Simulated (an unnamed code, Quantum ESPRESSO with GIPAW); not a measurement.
# SiO2: reducing one 29Si shielding tensor by hand

A GIPAW calculation (PBEsol, plane-wave PAW, Quantum ESPRESSO with GIPAW in a patched development version; no macroscopic shape term) gives this shielding tensor, in ppm and Cartesian axes, for one Si site of SiO2 (atom 1; SiO4, Q4; site symmetry 1):

```
    426.38       -0.24        4.46
     -0.30      426.73       -7.87
     -7.27       12.60      422.94
```

The cell is the C2 form of a database entry, atoms relaxed, static and at 0 K.

**Task.** Find the isotropic shielding, the principal values, span and skew, and the reduced anisotropy and asymmetry.

1. The isotropic value is a third of the trace: (426.38 + 426.73 + 422.94) / 3 = 425.3 ppm.

2. Line positions depend to first order on the symmetric part alone, (σ + σᵀ)/2. The antisymmetric part, at most 10.2 ppm here, drops out. Less the isotropic value, the symmetric part is

```
      1.03       -0.27       -1.40
     -0.27        1.38        2.36
     -1.40        2.36       -2.41
```

3. For this traceless matrix D, let p = tr(D²)/6 = 4.009 and q = det(D)/2 = -4.970. With φ = arccos(q / p^(3/2)) / 3 = 42.75°, the eigenvalues are 2√p cos(φ + 120°·m): 2.9, 0.9 and -3.8. So σ11 = 421.5, σ22 = 426.2 and σ33 = 428.3 ppm.

4. Span Ω = σ33 − σ11 = 6.8 ppm. Skew κ = 3(σ_iso − σ22)/Ω = -0.39.

5. In the Haeberlen order, zz is the value farthest from σ_iso (421.5), yy the nearest (426.2). The reduced anisotropy is σ_zz − σ_iso = -3.8 ppm and η = (σ_yy − σ_xx)/(σ_zz − σ_iso) = 0.54.

6. From the shielding alone, a static powder pattern of a rigid site is 6.8 ppm wide, with its peak 2.1 ppm from the most shielded edge.

Measured cost of this study's runs, whether or not they are used above (PBEsol, SiO2, 9 atoms, k-mesh 4×4×3, cutoff 55 Ry), all on 4 MPI ranks of Arm Neoverse V1, shared host:

| program | run | wall time |
| --- | --- | --- |
| Quantum ESPRESSO's pw.x | SCF | 80 s |
| Quantum ESPRESSO's gipaw.x | NMR shieldings | 6.9 min |

Each time is that of one step. Some steps read the files of earlier runs, which need not all be listed here.

[Banner, clock, file and message-heading lines were taken out of the pw.x and gipaw.x logs.]

[Logs are printed without paths, hosts, clocks, repeated set-up lines and the standing remarks that a program may print on its own settings, such as how far it seeks lower states.]

[Hosts, paths, dates, database ids (printed as entryN), source tags and the programs' standing remarks are cut or masked in the printed files.]

[This study's Quantum ESPRESSO runs used a patched development version (8.0dev).]
